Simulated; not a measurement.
**GaP (F-43m): V_Ga, q = +1**

Aim: the structure, spin and electronic states of V_Ga in GaP (F-43m) with charge +1. The model is a cell of 54 host atoms with 1 Ga taken out.

Program: an electronic-structure code. Level of theory: plane-wave PAW DFT, r2SCAN and HSE06; relaxation and single points of a defect supercell at fixed charge in a uniform background. Results are calculated unless marked as measured.

This is a report of a sequence of runs, with most program output left out.

## 1. Starting point

The cell holds 53 atoms: 26 Ga and 27 P. Its edges and angles: a = 11.565 Å, b = 11.565 Å, c = 11.565 Å, α = 60.0°, β = 60.0°, γ = 60.0°. It derives from GaP (space group F-43m). Nearest the centre at fractional (0.667, 0.333, 0.667): P28 at 2.36 Å, P24 at 2.36 Å, P40 at 2.36 Å, P22 at 2.36 Å, Ga41 at 3.85 Å, Ga37 at 3.85 Å, Ga43 at 3.85 Å, Ga5 at 3.85 Å. The cell carries charge +1.

Coordinates:

```xyz
53
Lattice="0.0000 8.1774 8.1774 8.1774 0.0000 8.1774 8.1774 8.1774 0.0000" Properties=species:S:1:pos:R:3 pbc="T T T"
Ga    0.0000    0.0000    0.0000
P     4.0887    4.0887    4.0887
Ga    2.7258    2.7258    0.0000
P     6.8145    6.8145    4.0887
Ga    5.4517    5.4517    0.0000
P     9.5404    9.5404    4.0887
Ga    2.7258    0.0000    2.7258
P     6.8145    4.0887    6.8145
Ga    5.4516    2.7258    2.7258
P     9.5403    6.8145    6.8145
Ga    8.1774    5.4517    2.7258
P    12.2662    9.5404    6.8145
Ga    5.4517    0.0000    5.4517
P     9.5404    4.0887    9.5404
Ga    8.1774    2.7258    5.4517
P    12.2662    6.8145    9.5404
Ga   10.9033    5.4517    5.4517
P    14.9920    9.5404    9.5404
Ga    0.0000    2.7258    2.7258
P     4.0887    6.8145    6.8145
Ga    2.7258    5.4516    2.7258
P     6.8145    9.5403    6.8145
Ga    5.4517    8.1774    2.7258
P     9.5404   12.2662    6.8145
Ga    2.7258    2.7258    5.4516
P     6.8145    6.8145    9.5403
Ga    5.4516    5.4516    5.4516
P     9.5403    9.5403    9.5403
Ga    8.1774    8.1774    5.4516
P    12.2662   12.2662    9.5403
Ga    5.4517    2.7258    8.1774
P     9.5404    6.8145   12.2662
Ga    8.1774    5.4516    8.1774
P    12.2662    9.5403   12.2662
Ga   10.9033    8.1774    8.1774
P    14.9920   12.2662   12.2662
Ga    0.0000    5.4517    5.4517
P     4.0887    9.5404    9.5404
Ga    2.7258    8.1774    5.4517
P     6.8145   12.2662    9.5404
Ga    5.4517   10.9033    5.4517
P     9.5404   14.9920    9.5404
Ga    2.7258    5.4517    8.1774
P     6.8145    9.5404   12.2662
Ga    5.4516    8.1774    8.1774
P     9.5403   12.2662   12.2662
P    12.2662   14.9920   12.2662
Ga    5.4517    5.4517   10.9033
P     9.5404    9.5404   14.9920
Ga    8.1774    8.1774   10.9033
P    12.2662   12.2662   14.9920
Ga   10.9033   10.9033   10.9033
P    14.9920   14.9920   14.9920
```

The host's dielectric constants go in as inputs: 10.68 for the electrons alone, 12.72 with the ions, computed on the host (DFPT, PBEsol).

The cell's shortest repeat is 11.6 Å.

## 2. Relaxing the atoms, r2SCAN

Each atom starts 0.05 Å or so off its site in a random direction: a symmetric start keeps its symmetry, and would miss off-centre moves and Jahn–Teller distortions. Forces are taken on a 2×2×2 shifted mesh. The cell holds 1 electron fewer than the neutral one, with a uniform background that keeps it neutral on the whole.

The input, qp1.relax/input.yaml:

```yaml
crystal:
  lattice:
    - [0.0, 2.7258125, 2.7258125]
    - [2.7258125, 0.0, 2.7258125]
    - [2.7258125, 2.7258125, 0.0]
  atoms:
    - { symbol: Ga, position: [0.0, 0.0, 0.0] }
    - { symbol: P, position: [0.75, 0.75, 0.75] }
  supercell: [3, 3, 3]
  defects: [{ vacancy: 46 }]
total_charge: 1
basis:
  ecutwfc: 500
  xc_grid: 2
hamiltonian:
  xc: r2scan
  pseudopotentials: { kind: paw, paw: { folder: soft_1 } }
kpoints:
  mp_grid: { grid: [2, 2, 2], shift: [0.5, 0.5, 0.5] }
scf:
  occupations: { method: fixed }
  max_iter: 60
output:
  forces: true
  charged_corrections:
    epsilon: 10.68
    static_epsilon: 12.72
    defect_position: [0.666667, 0.333333, 0.666667]
relax:
  f_tol: 0.02
  max_steps: 60
  random_displacement: { amplitude: 0.05, seed: 2690 }
checkpoint:
  write: "../qp1.relax.run"
  compress: false
  write_wavefunctions: true
  write_every: 100000
```

Launch:

```
> dft run input.yaml --threads 32 --pin off --max-ram 84787MiB --backend cuda --events-out ev --progress --plain --runs-dir out --max-vram 78GiB
```

Wall time 10 s (1 × NVIDIA GB200 with 32 threads of Arm Neoverse V2, shared host); peak memory 3 GiB; 35 s of CPU time.

Relaxation path:

```
step  energy less that of the first step (eV)  largest force component (eV/Å)
   1                                   0.0000                          0.9907
   2                                  -0.6500                          0.3288
   3                                  -0.7343                          0.0264
   4                                  -0.7345                          0.0229
   5                                  -0.7351                          0.0063
```

The atoms that moved most (Å, from the sites as typed, ahead of the random displacement, the mean shift of all atoms taken out):

```
atom      dx      dy      dz  length
Ga11   0.011  -0.024  -0.024   0.036
Ga43  -0.024  -0.024   0.012   0.036
Ga37  -0.009  -0.023   0.026   0.035
Ga52  -0.024   0.012  -0.024   0.035
 Ga5   0.025  -0.023  -0.009   0.035
 Ga9   0.025  -0.009  -0.023   0.035
Ga50  -0.009   0.025  -0.022   0.035
Ga25  -0.022  -0.009   0.025   0.035
```

The largest force component ends at 0.0063 eV/Å, within the tolerance of 0.02 eV/Å. The energy fell by 0.74 eV, counted from the randomly displaced start.

The atoms nearest to the centre after the run:

```
atom  distance (Å)
 P40         2.332
 P28         2.337
 P24         2.337
 P22         2.389
 Ga9         3.818
Ga11         3.819
 Ga5         3.819
Ga50         3.820
Ga52         3.821
Ga37         3.822
Ga43         3.822
Ga35         3.823
Ga25         3.824
Ga45         3.834
Ga41         3.836
Ga29         3.837
```

## 3. Single point on the relaxed structure

This run also reports how far each state near the gap is spread.

The input, qp1.semi/input.yaml:

```yaml
crystal:
  checkpoint: "../qp1.relax.run"
  host: checkpoint
total_charge: 1
basis:
  ecutwfc: 500
  xc_grid: 2
hamiltonian:
  xc: r2scan
  pseudopotentials: { kind: paw, paw: { folder: soft_1 } }
kpoints:
  mp_grid: { grid: [2, 2, 2], shift: [0.5, 0.5, 0.5] }
scf:
  occupations: { method: fermi_dirac, width: 0.01 }
  max_iter: 60
output:
  forces: true
  charged_corrections:
    epsilon: 10.68
    static_epsilon: 12.72
    defect_position: [0.666667, 0.333333, 0.666667]
  eigenvalues: true
  eigenstates: { localisation: true }
checkpoint:
  read: "../qp1.relax.run"
  write: "../qp1.semi.run"
  compress: false
  write_wavefunctions: false
  write_every: 100000
```

Elapsed: 3.6 s, on 1 × NVIDIA GB200 with 32 threads; peak memory 2 GiB.

States next to the filling edge at the first k-point, on the run's own zero (eigenstates.tsv). The participation number counts the atoms that a state is spread over, of 53; bands count from 0.

```
spin  band  energy (eV)  occupation  participation  largest share on  share
both   230        5.673        2.00           39.6               P10   0.04
both   231        5.842        2.00           37.2               P42   0.05
both   232        5.842        2.00           37.2               P46   0.05
both   233        6.249        2.00           28.0               P40   0.10
both   234        6.249        2.00           28.0               P28   0.11
both   235        6.311        2.00            5.0               P22   0.42
both   236        6.768        0.00           10.4               P40   0.24
both   237        6.768        0.00           10.4               P28   0.24
both   238        8.771        0.00           49.2               Ga3   0.03
both   239        8.851        0.00           51.6               P49   0.03
both   240        8.851        0.00           51.6              Ga31   0.03
```

Under r2SCAN at the first k-point of a 2×2×2 shifted mesh, the highest filled state is spread over 5 of 53 atoms, and the lowest empty one, 0.46 eV above it, is spread over 10 of 53 atoms.

## 4. Levels and charges at this geometry, HSE06

Exact exchange opens the gap and lessens the self-interaction that spreads bound carriers; this run is a single point, since a relaxation would cost many times more. This run also reports how far each state near the gap is spread.

qp1.hybm/input.yaml, as its differences from qp1.semi/input.yaml of step 3:

```diff
@@ -5,6 +5,6 @@
 basis:
-  ecutwfc: 500
+  ecutwfc: 420
   xc_grid: 2
 hamiltonian:
-  xc: r2scan
+  xc: hse06
   pseudopotentials: { kind: paw, paw: { folder: soft_1 } }
@@ -24,4 +24,3 @@
 checkpoint:
-  read: "../qp1.relax.run"
-  write: "../qp1.semi.run"
+  write: "../qp1.hybm.run"
   compress: false
```

Run time: 18 s. Hardware: 1 × NVIDIA GB200 with 32 threads; peak memory 4.1 GiB; 97 s of CPU time.

Under HSE06 at a 2×2×2 shifted mesh the largest force component on this structure is 0.10 eV/Å, so it isn't at rest in these settings.

Under HSE06 at the first k-point of a 2×2×2 shifted mesh, the highest filled state is spread over 5 of 53 atoms, and the lowest empty one, 0.46 eV above it, is spread over 8 of 53 atoms.

From the caveats of place-levels on the HSE06 run of this state at a 2×2×2 shifted mesh, each cut to its opening words:

- charge +1: how wide its charge is, is not read beside other atoms or cores, and a band state would take no correction
- charge +1: its alignment with the host at atomic sites is doubtful: the mean over the far sites moves by -0.2745 eV from their farther parts to their nearer, more than [...]

## 5. Results

```json
{"charge": "+1", "total moment": "none, the run has no spin polarisation", "energy over the lowest state of this charge, uncorrected": "0.05 eV", "energy gained in the first finished relaxation of this state as set up": "0.74 eV, from the randomly displaced start", "largest displacement from the ideal sites (r2SCAN)": "0.04 Å", "atoms nearest to the centre (r2SCAN)": "P 2.33, P 2.34, P 2.34, P 2.39, Ga 3.82, Ga 3.82, Ga 3.82, Ga 3.82, Ga 3.82, Ga 3.82, Ga 3.82, Ga 3.82, Ga 3.82, Ga 3.83 Å", "highest filled state at the first k-point (r2SCAN, 2×2×2 shifted mesh)": "spread over 5 of 53 atoms", "lowest empty state at the first k-point (r2SCAN, 2×2×2 shifted mesh)": "0.46 eV above it, spread over 10 of 53 atoms", "highest filled state at the first k-point (HSE06, 2×2×2 shifted mesh)": "spread over 5 of 53 atoms", "lowest empty state at the first k-point (HSE06, 2×2×2 shifted mesh)": "0.46 eV above it, spread over 8 of 53 atoms"}
```

In words: At charge +1 the cell relaxes by 0.74 eV from its start (a figure that depends in part on that start) in its first finished relaxation; after the last one (r2SCAN) atoms stand up to 0.04 Å from the ideal sites; at the first k-point (r2SCAN, 2×2×2 shifted mesh) the highest filled state is spread over 5 of 53 atoms and the lowest empty one lies 0.46 eV above it. place-levels (HSE06) holds charge +1 at 2 μB (lowest), 0 μB (0.02 eV over the lowest) and 4 μB (0.17 eV over the lowest), and puts (+1/0) at -0.15 eV above the valence top, with a gap of 2.29 eV. Another run of this charge, with another spin or start, lies 0.05 eV lower under HSE06 at a 2×2×2 shifted mesh, a margin that sampling or further relaxation can turn. The energy fell by 0.735 eV from the randomly displaced start; against the sites as typed, Ga11 ends farthest off, by 0.04 Å, once the mean shift is taken out. Under r2SCAN at a 2×2×2 shifted mesh, the place-levels run that reads this state adds a band-filling term of -0.04 eV, which it does where it finds carriers beyond a band edge of the host. What this leaves open (r2SCAN results): r2SCAN makes the gap too small and tends to spread out bound carriers.

[Logs are printed without paths, hosts, clocks, repeated set-up lines and the standing remarks that a program may print on its own settings, such as how far it seeks lower states.]

[Hosts, paths, dates, database ids (printed as entryN), source tags and the programs' standing remarks are cut or masked in the printed files.]

[A defect's name tells the site on which it was built; relaxed atoms can leave that site.]

[For some hosts the program warned that the k-mesh of the response run may be too coarse for force constants and the static dielectric constant; such warnings are not shown here.]
